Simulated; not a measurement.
## Be2C (Fm-3m): converging a phonon calculation

Wanted: convergence of the phonons of Be2C (Fm-3m) against cost.

Method: DFT PBE, scalar-relativistic, plane waves, PAW; PAW set soft_1.

The database entry behind the starting cell differs from later determinations by our own check (0.1 to 0.3 % short, probably kX units), so it need not match the best structure at ambient conditions.

### Step 1. The starting structure

The structure is cubic, space group Fm-3m (No. 225). The conventional cell has a = 4.328 Å, b = 4.328 Å, c = 4.328 Å, α = 90.00°, β = 90.00°, γ = 90.00°. Nearest to Be lie 4 C at 1.87 Å. Nearest to C lie 8 Be at 1.87 Å. Farther neighbours are not listed.

Structure file:

```cif
data_structure
_symmetry_space_group_name_H-M 'Fm-3m'
_symmetry_Int_Tables_number 225
_cell_length_a 4.3278
_cell_length_b 4.3278
_cell_length_c 4.3278
_cell_angle_alpha 90.000
_cell_angle_beta 90.000
_cell_angle_gamma 90.000
_cell_volume 81.06
loop_
_atom_site_label
_atom_site_type_symbol
_atom_site_symmetry_multiplicity
_atom_site_Wyckoff_symbol
_atom_site_fract_x
_atom_site_fract_y
_atom_site_fract_z
_atom_site_occupancy
Be1 Be 8 c 0.25000 0.75000 0.75000 1
C1 C 4 a 0.00000 0.00000 0.00000 1
```

### Step 2. Relaxing to small forces for the phonons

Phonons need a cell at rest on their own settings, so the relaxation is repeated with tight tolerances on forces and stress, using the mesh and the filling of the phonon run that follows.

Input file input.yaml:

```yaml
crystal:
  lattice:
    - [0.0, 2.1638806604, 2.1638806604]
    - [2.1638806604, 0.0, 2.1638806604]
    - [2.1638806604, 2.1638806604, 0.0]
  atoms:
    - { symbol: Be, position: [0.25, 0.25, 0.25] }
    - { symbol: Be, position: [0.75, 0.75, 0.75] }
    - { symbol: C, position: [0.0, 0.0, 0.0] }
kpoints:
  mp_grid: { grid: [12, 12, 12] }
hamiltonian:
  xc: pbe
  pseudopotentials: { kind: paw, paw: { folder: soft_1 } }
scf:
  occupations: { method: fixed }
output:
  forces: true
  stress: true
  eigenvalues: true
relax:
  adjacent_minimum: "off"
  f_tol: 0.001
  max_steps: 60
  cell: { stress_tol: 0.01 }
```

On the command line:

```sh
dft run input.yaml --threads 4 --pin off --max-ram 10240MiB --backend cpu --events-out ev --progress --plain --runs-dir out
```

Numbers of over 12 decimals in the logs are rounded to 6 here.

What it wrote:

```text
Engine: dft, aarch64-unknown-linux-gnu
Pseudopotentials: kind: paw
Pseudopotential: Be, paw, valence charge 2, recommended cutoff 420 eV (normal), soft_1/Be.paw
Pseudopotential: C, paw, valence charge 4, recommended cutoff 420 eV (normal), soft_1/C.paw
Functional definition: PBE
  parameter kappa = 0.804
  parameter beta = 0.066725
  exchange = pbe_x(kappa = kappa, mu = beta*pi^2/3)
[...]
F+E_penalty+E_count = -437.17678983 eV   max|allowed force component| = 3.238e-17 eV/Å   (the final SCF, on the basis selected at the relaxed cell)
  cell:  # Å, volume = 20.2642 Å³
    - [0.0, 2.1638806604, 2.1638806604]
    - [2.1638806604, 0.0, 2.1638806604]
    - [2.1638806604, 2.1638806604, 0.0]
  atoms:
    - { symbol: Be, position: [0.25, 0.25, 0.25] }
    - { symbol: Be, position: [0.750000, 0.750000, 0.750000] }
    - { symbol: C, position: [0.0, 0.0, 0.0] }
[key lines of the parts left out:]
SCF converged after 5 iterations
Free energy (F): -437.176790 eV
Fermi energy:    9.597105 eV
P = ⅓ Tr σ = -0.0045 GPa (-0.045 kbar)
```

Wall time 0.7 s (4 threads of Arm Neoverse V2, shared host); peak memory 0.37 GiB; 2.2 s of CPU time.

Little changed from the start: no atom moved by 0.005 Å and no cell edge by 0.1 %.

Numbers from this step:

```yaml
pressure: -0.004452 GPa
gap_on_the_k_mesh: 1.172 eV
volume_per_atom: 6.755 Å³
direct_gap_on_mesh: 4.143 eV
```

The forces vanish by symmetry and the pressure is -0.004 GPa, within the tolerances set. The cell now holds 6.75 Å³/atom.

### Step 3. Phonons on a q mesh

Stability and thermal properties need the whole zone. Linear response on a 4×4×4 q mesh gives force constants as far as a supercell of that size would, and the tensors from the zone-centre run are typed in so that the long-range dipole term is interpolated apart.

input.yaml, the sections that differ from step 2:

```yaml
output:
  eigenvalues: true
phonons:
  method: dfpt
  qmesh: [4, 4, 4]
  temperatures: { t_max: 1000, t_step: 50 }
  qpath:
    path:
      - [[0.0, 0.0, 0.0], [0.5, 0.0, 0.5], [0.625, 0.25, 0.625]]
      - [[0.375, 0.375, 0.75], [0.0, 0.0, 0.0], [0.5, 0.5, 0.5], [0.5, 0.25, 0.75], [0.5, 0.0, 0.5]]
    npoints: 10
  non_analytic_term:
    high_frequency_dielectric_tensor: [[6.9736, 0.0, 0.0], [0.0, 6.9736, 0.0], [0.0, 0.0, 6.9736]]
    born_effective_charges:
      - { species: Be, tensor: [[1.54, 0.0, 0.0], [0.0, 1.54, 0.0], [0.0, 0.0, 1.54]] }
      - { species: Be, tensor: [[1.54, 0.0, 0.0], [0.0, 1.54, 0.0], [0.0, 0.0, 1.54]] }
      - { species: C, tensor: [[-3.08, 0.0, 0.0], [0.0, -3.08, 0.0], [0.0, 0.0, -3.08]] }
    source: "zone-centre run at this cell"
# crystal, kpoints, hamiltonian, scf: as in step 2
# relax: removed
```

What it wrote:

```text
Warning: phonons: the dynamical matrix that this run interpolates holds no multipole term above the dipole-dipole one, and a site of this crystal is no centre of inversion, so its interpolated transverse optical and acoustic branches and sound speeds can stay off near Gamma, and the density of states and the thermodynamics with them. What a run solves at a wave vector of phonons.qpoints, Gamma apart, where the deck admits one, is free of this, and under fd what a larger phonons.supercell samples
[...]
Crystal: 3 atoms, lattice volume = 20.264 Å³
Basis set: ecut = 420 eV, 411 PW (Γ), exchange–correlation on 48×48×48 points (8 copies of the dense FFT grid, shifted against one another)
Bands: 8, of which v1, the nominal top of the filled ones, is band 4 counted from 1 (3 counted from 0)
Symmetry: 48 space group operations
k-points: 72 of 1728
[...]
SCF iter   1: F=—  HF=-437.897117 eV  |F-HF|=—  |Δ(HF+E_count)|=         —  Δρ=9.14e-2  dr2=2.27e0  ethr=3.10e-3  ⟨swp⟩=4.8  Hψ=3796  notcnv=0  defer=56
[...]
SCF iter   8: F=-437.176790 eV  HF=-437.176790 eV  |F-HF|=5.68e-14  |Δ(HF+E_count)|=  5.47e-11  Δρ=4.25e-8  dr2=2.95e-13  ethr=1.00e-12  ⟨swp⟩=5.7  Hψ=2430  notcnv=0
SCF 1 converged in 8 iterations: F = -437.176790 eV  dr2 = 2.95e-13
[...]
NSCF: frozen V_eff on 72 k-points
[...]
DFPT response loops at q = (0, 0, 0) (fractional): preconditioner auto → none (the input reference at scf.mixing.eps_inf says where Resta's filter doesn't serve); β = 0.50; Broyden in place of MSR1
[...]
SCF converged after 8 iterations
Free energy (F): -437.176790 eV
[...]
Internal energy: -437.176790 eV  (E = F + TS)
E sigma→0 (E₀):  -437.176790 eV
Fermi energy:    9.597105 eV
[...]
--- Band table (eV; the first three rows and the last of 72) ---
[...]
--- Phonons (Γ-DFPT): 2 representative perturbations + reference (Σ response iterations 7) ---
  ASR residual: 2.459e-5 → 0.000e0 eV/Å²; symmetrization residual: 3.864e-9 eV/Å²
  ASR residual per site (eV/Å²): 5.09e-6 5.09e-6 2.46e-5
  Γ frequencies (cm⁻¹): 0.00 0.00 0.00 634.81 634.81 634.81 695.89 695.89 695.89
--- Phonons (arbitrary-q DFPT): 8 irreducible q on the 4×4×4 mesh ---
  q = [0.0000, 0.0000, 0.0000] (star 1, of the zone-centre solve; hermiticity 7.23e-10, symmetrization 3.41e-15): -0.00 -0.00 0.00 634.81 634.81 634.81 695.89 695.89 695.89
  q = [0.0000, 0.0000, 0.2500] (star 8, 2 solved perturbations on 936 of 1728 k-point pairs; hermiticity 1.45e-8, symmetrization 6.84e-15): 295.93 295.93 431.90 641.64 641.64 658.41 658.41 696.14 912.77
[...]
q = [0.0000, 0.2500, 0.2500] (star 6, 4 solved perturbations in 1608 linear systems a pass and spin channel, the states on 510 of 1728 k-point pairs; hermiticity 5.37e-9, symmetrization 3.32e-15): 289.47 289.47 535.24 574.35 638.16 638.16 700.62 700.62 950.50
[...]
sum rule: each row above includes the acoustic sum rule's correction from the zone centre's row sums; it moved no ω² by more than (0.75 cm⁻¹)²
  mesh force constants: q→R imaginary residual 3.95e-18; ASR residual 2.459e-5 → 0.000e0 eV/Å²; symmetrization residual 2.132e-14 eV/Å²
  interpolated dispersion: 63 rows × 9 modes
  density of states and harmonic sums: on the 28×28×28 q-mesh, interpolated from the force constants of a 4×4×4 supercell (with the dipole–dipole term of supplied tensors)
  largest difference from the sums on the solved wave vectors: F 6.67e-3 eV, S 1.08e-5 and C_V 3.93e-6 eV/K
  zero-point energy: 0.341997 eV/cell   skipped modes (ω ≤ 0): 3   left out of the sums: 1.52e-5 of the cell's modes: C_V's classical limit lies that fraction below 3 k_B per atom; for a crystal, a wire or a layer, F and S can be off by more, and a phonons.interpolated_qmesh denser along its periods is the remedy for the sampling
```

It took 47 s on 4 threads; peak memory 1.1 GiB.

This step gave:

```yaml
sum_rule_residual_before_enforcement: 2.46e-5 eV/Å²
lowest_frequency_on_the_path: 0 cm⁻¹
point_group: m-3m
highest_frequency_on_the_path_or_at_a_solved_wavevector: 961 cm⁻¹
mean_frequency: 613 cm⁻¹
debye_temperature_second_moment: 1177 K
logarithmic_mean_frequency: 588.4 cm⁻¹
highest_optical_mode_at_the_zone_centre_no_lo_to_term: 695.9 cm⁻¹
lowest_optical_zone_centre_mode: 634.8 cm⁻¹
lowest_mode_on_the_q_mesh_acoustic_modes_at_gamma_apart: 289.5 cm⁻¹
zero_point_energy_per_atom: 114 meV
heat_capacity_at_300_k: 12.91 J/(mol atoms K)
vibrational_entropy_at_300_k: 6.623 J/(mol atoms K)
```

Frequencies (cm⁻¹) solved at each irreducible wavevector; negative means imaginary. Frequencies by wavevector, by row:

```tsv
q in reciprocal lattice units	star	mode 1	mode 2	mode 3	mode 4	mode 5	mode 6	mode 7	mode 8	mode 9
0 0 0	1	0	0	0	634.8	634.8	634.8	695.9	695.9	695.9
0 0 0.25	8	295.9	295.9	431.9	641.6	641.6	658.4	658.4	696.1	912.8
0 0 -0.5	4	419.3	419.3	601.1	601.1	622	662.4	662.4	790.2	797.2
0 0.25 0.25	6	289.5	289.5	535.2	574.4	638.2	638.2	700.6	700.6	950.5
0 0.25 -0.5	24	408.6	447.9	486.2	598.9	650	701.9	710.1	729.1	884.6
0 0.25 -0.25	12	371.3	477.3	536.7	591.5	606.6	679.3	686	737.4	872.9
0 -0.5 -0.5	3	398.9	398.9	416.4	605	605	723	723	772	956.3
0.25 -0.5 -0.25	6	381.8	438.4	575.4	575.4	647.8	720.3	720.3	800.5	823.6
```

Interpolated from a 4×4×4 q mesh, with the LO-TO term (at Γ the limit along the path; where Γ stands inside the path, tables give the limit on arrival). The phonon branches at the labelled points (cm⁻¹):

```tsv
point	branch 1	branch 2	branch 3	branch 4	branch 5	branch 6	branch 7	branch 8	branch 9
Γ	0	0	0	635	635	696	696	696	928
halfway	290	290	535	574	638	638	701	701	950
X	399	399	416	605	605	723	723	772	956
halfway	403	412	434	597	638	717	720	767	933
U	403	444	483	575	693	711	713	751	881
jump to K	403	444	483	575	693	711	713	751	881
halfway	315	390	495	590	642	666	671	714	900
Γ	0	0	0	635	635	696	696	696	928
halfway	296	296	432	642	642	658	658	696	913
L	419	419	601	601	622	662	662	790	797
halfway	431	446	539	598	641	647	735	775	828
W	382	438	575	575	648	720	720	800	824
halfway	388	430	459	628	628	698	740	761	911
X	399	399	416	605	605	723	723	772	956
```

The phonon branches as a text plot (rows in cm⁻¹):

```
    941 |***************            *******                   ***
    901 |               ***    *****       ****              *
    861 |                  ****                *            *
    821 |                                       *  *********
    781 |           *****                        ***********  ***
    741 |         ** **  *******               **     **** ******
    701 |************  ******** ***************     **   *******
    661 |  **    *      *  **  ******     ******************
    621 |***************     *** **********  ******  *      *****
    581 |      *       ****  ** *              *  **********
    541 |      **          *****              *     *****  *
    501 |        *        ***** *            *              **
    460 |    **   **    ****   *                    *****
    420 |           ********     *          *   *****************
    380 |         *****     *** *             **         ********
    340 |   *   **             * ***       * *
    300 |      *                *           *
    260 |    **                  ***      **
    220 |  *                      ***
    180 |   *                       *    **
    140 |  *                        *    *
    100 | *                          *  *
     60 | *                          *  *
     20 |*                            **
         Γ           X  U|K            Γ         L        W     X
```

Symmetry leaves 8 wavevectors to solve. The lowest mode among them, the acoustic zeros apart, lies at q = (0, 0.25, 0.25) and is real, 289 cm⁻¹.

### Step 4. Another q mesh, q mesh 2×2×2

The q mesh is changed to 2×2×2, to see how far the force constants must reach.

Edit input.yaml of step 3 so:

```diff
@@ -20,3 +20,3 @@
   method: dfpt
-  qmesh: [4, 4, 4]
+  qmesh: [2, 2, 2]
   temperatures: { t_max: 1000, t_step: 50 }
```

What it wrote:

```text
[...]
Crystal: 3 atoms, lattice volume = 20.264 Å³
Basis set: ecut = 420 eV, 411 PW (Γ), exchange–correlation on 48×48×48 points (8 copies of the dense FFT grid, shifted against one another)
Bands: 8, of which v1, the nominal top of the filled ones, is band 4 counted from 1 (3 counted from 0)
Symmetry: 48 space group operations
k-points: 72 of 1728
[...]
SCF iter   1: F=—  HF=-437.897117 eV  |F-HF|=—  |Δ(HF+E_count)|=         —  Δρ=9.14e-2  dr2=2.27e0  ethr=3.10e-3  ⟨swp⟩=4.8  Hψ=3796  notcnv=0  defer=56
[...]
SCF iter   8: F=-437.176790 eV  HF=-437.176790 eV  |F-HF|=5.68e-14  |Δ(HF+E_count)|=  5.47e-11  Δρ=4.25e-8  dr2=2.95e-13  ethr=1.00e-12  ⟨swp⟩=5.7  Hψ=2430  notcnv=0
SCF 1 converged in 8 iterations: F = -437.176790 eV  dr2 = 2.95e-13
[...]
SCF converged after 8 iterations
Free energy (F): -437.176790 eV
[...]
Internal energy: -437.176790 eV  (E = F + TS)
E sigma→0 (E₀):  -437.176790 eV
Fermi energy:    9.597105 eV
[...]
--- Band table (eV; the first three rows and the last of 72) ---
[...]
ASR residual: 2.459e-5 → 0.000e0 eV/Å²; symmetrization residual: 3.864e-9 eV/Å²
  ASR residual per site (eV/Å²): 5.09e-6 5.09e-6 2.46e-5
  Γ frequencies (cm⁻¹): 0.00 0.00 0.00 634.81 634.81 634.81 695.89 695.89 695.89
--- Phonons (arbitrary-q DFPT): 3 irreducible q on the 2×2×2 mesh ---
[...]
interpolated dispersion: 63 rows × 9 modes
[...]
```

Elapsed: 7.6 s, on 4 threads; peak memory 0.59 GiB; 28 s of CPU time.

Numbers from this step:

- highest frequency on the path or at a solved wavevector: 956.3 cm⁻¹
- mean frequency: 612.1 cm⁻¹
- lowest mode on the q mesh (acoustic modes at Γ apart): 398.9 cm⁻¹

Frequencies (cm⁻¹) solved at each irreducible wavevector; negative means imaginary. Frequencies by wavevector, by row:

```tsv
q in reciprocal lattice units	star	mode 1	mode 2	mode 3	mode 4	mode 5	mode 6	mode 7	mode 8	mode 9
0 0 0	1	0	0	0	634.8	634.8	634.8	695.9	695.9	695.9
0 0 -0.5	4	419.3	419.3	601.1	601.1	622	662.4	662.4	790.2	797.2
0 -0.5 -0.5	3	398.9	398.9	416.4	605	605	723	723	772	956.3
```

Interpolated from a 2×2×2 q mesh, rough between the solved points, with the LO-TO term (at Γ the limit along the path; where Γ stands inside the path, tables give the limit on arrival). The phonon branches at the labelled points (cm⁻¹):

```tsv
point	branch 1	branch 2	branch 3	branch 4	branch 5	branch 6	branch 7	branch 8	branch 9
Γ	0	0	0	635	635	696	696	696	928
halfway	299	299	552	576	594	594	723	723	937
X	399	399	416	605	605	723	723	772	956
halfway	400	408	440	596	626	722	726	759	940
U	400	437	497	570	672	717	727	734	898
jump to K	400	437	497	570	672	717	727	734	898
halfway	316	372	535	582	597	672	696	718	886
Γ	0	0	0	635	635	696	696	696	928
halfway	294	294	456	625	625	675	675	694	898
L	419	419	601	601	622	662	662	790	797
halfway	428	460	506	581	645	669	737	778	828
W	372	445	574	574	621	697	697	827	858
halfway	381	435	460	614	617	697	748	757	925
X	399	399	416	605	605	723	723	772	956
```

The phonon branches as a text plot (rows in cm⁻¹):

```
    936 |****************           *******                   ***
    897 |                **     ****       ***              **
    857 |                  *****              **       *****
    817 |                                       ******* ****
    777 |           ****    *                   ********    ** **
    737 |    *************** ****              *     ****   *****
    697 |****    *        *********************    **    ******
    657 |  **           ***  ** *****       *************
    618 |****** * ******       * *****************      *********
    578 |      ***     **** ******            *   **********
    538 |      **          * ** *            *     **  **  *
    498 |        *       ** *                        **     **
    458 |    **   **   **  * **  *          *       ***********
    418 |           *******    *                ********      ***
    379 |        ****      **** *          *  **        *********
    339 |   *   *              *  **         *
    299 |      *                **        * *
    259 |  * **                  *  *      *
    219 |                         **
    179 |   *                       *    **
    139 | **                        **   *
    100 |                            *  *
     60 | *                          *  *
     20 |*                            **
         Γ           X  U|K            Γ         L        W     X
```

The mean frequency is 612.1 cm⁻¹, -0.9 cm⁻¹ against the base run.

On this path the spectrum ends at 956 cm⁻¹ (at X). No branch goes imaginary on this path.

### Step 5. Another q mesh, q mesh 3×3×3

The q mesh is changed to 3×3×3, to see how far the force constants must reach.

Edit input.yaml of step 4 so:

```diff
@@ -20,3 +20,3 @@
   method: dfpt
-  qmesh: [2, 2, 2]
+  qmesh: [3, 3, 3]
   temperatures: { t_max: 1000, t_step: 50 }
```

What it wrote:

```text
[...]
Crystal: 3 atoms, lattice volume = 20.264 Å³
Basis set: ecut = 420 eV, 411 PW (Γ), exchange–correlation on 48×48×48 points (8 copies of the dense FFT grid, shifted against one another)
Bands: 8, of which v1, the nominal top of the filled ones, is band 4 counted from 1 (3 counted from 0)
Symmetry: 48 space group operations
k-points: 72 of 1728
[...]
Fermi energy:    9.597105 eV
[...]
--- Band table (eV; the first three rows and the last of 72) ---
[...]
ASR residual: 2.459e-5 → 0.000e0 eV/Å²; symmetrization residual: 3.864e-9 eV/Å²
  ASR residual per site (eV/Å²): 5.09e-6 5.09e-6 2.46e-5
  Γ frequencies (cm⁻¹): 0.00 0.00 0.00 634.81 634.81 634.81 695.89 695.89 695.89
--- Phonons (arbitrary-q DFPT): 4 irreducible q on the 3×3×3 mesh ---
[...]
interpolated dispersion: 63 rows × 9 modes
[...]
[key lines of the parts left out:]
SCF converged after 8 iterations
Free energy (F): -437.176790 eV
```

The job ended after 20 s (4 threads; peak memory 0.78 GiB; 78 s of CPU time).

Numbers from this step:

```
highest frequency on the path or at a solved wavevector : 957.1 cm⁻¹
mean frequency                                          : 612.5 cm⁻¹
logarithmic mean frequency                              : 587.1 cm⁻¹
lowest mode on the q mesh (acoustic modes at Γ apart)   : 346.8 cm⁻¹
zero-point energy per atom                              : 113.9 meV
heat capacity at 300 K                                  : 12.93 J/(mol atoms K)
vibrational entropy at 300 K                            : 6.676 J/(mol atoms K)
```

Frequencies (cm⁻¹) solved at each irreducible wavevector; negative means imaginary. Frequencies by wavevector, by row:

```tsv
q in reciprocal lattice units	star	mode 1	mode 2	mode 3	mode 4	mode 5	mode 6	mode 7	mode 8	mode 9
0 0 0	1	0	0	0	634.8	634.8	634.8	695.9	695.9	695.9
0 0 0.3333	8	361.1	361.1	539.7	624.5	624.5	658.8	658.8	705.8	887.5
0 0.3333 0.3333	6	346.8	346.8	502.1	626.6	626.6	660.9	710.5	710.5	956.1
0 0.3333 -0.3333	12	402.1	467.5	528.8	554.5	678	702	728	744.8	852.8
```

The mean frequency is 612.5 cm⁻¹, -0.5 cm⁻¹ against the base run.

(Continued in part 2 of 3.)

[Logs are printed without paths, hosts, clocks, repeated set-up lines and the standing remarks that a program may print on its own settings, such as how far it seeks lower states.]

[Hosts, paths, dates, database ids (printed as entryN), source tags and the programs' standing remarks are cut or masked in the printed files.]
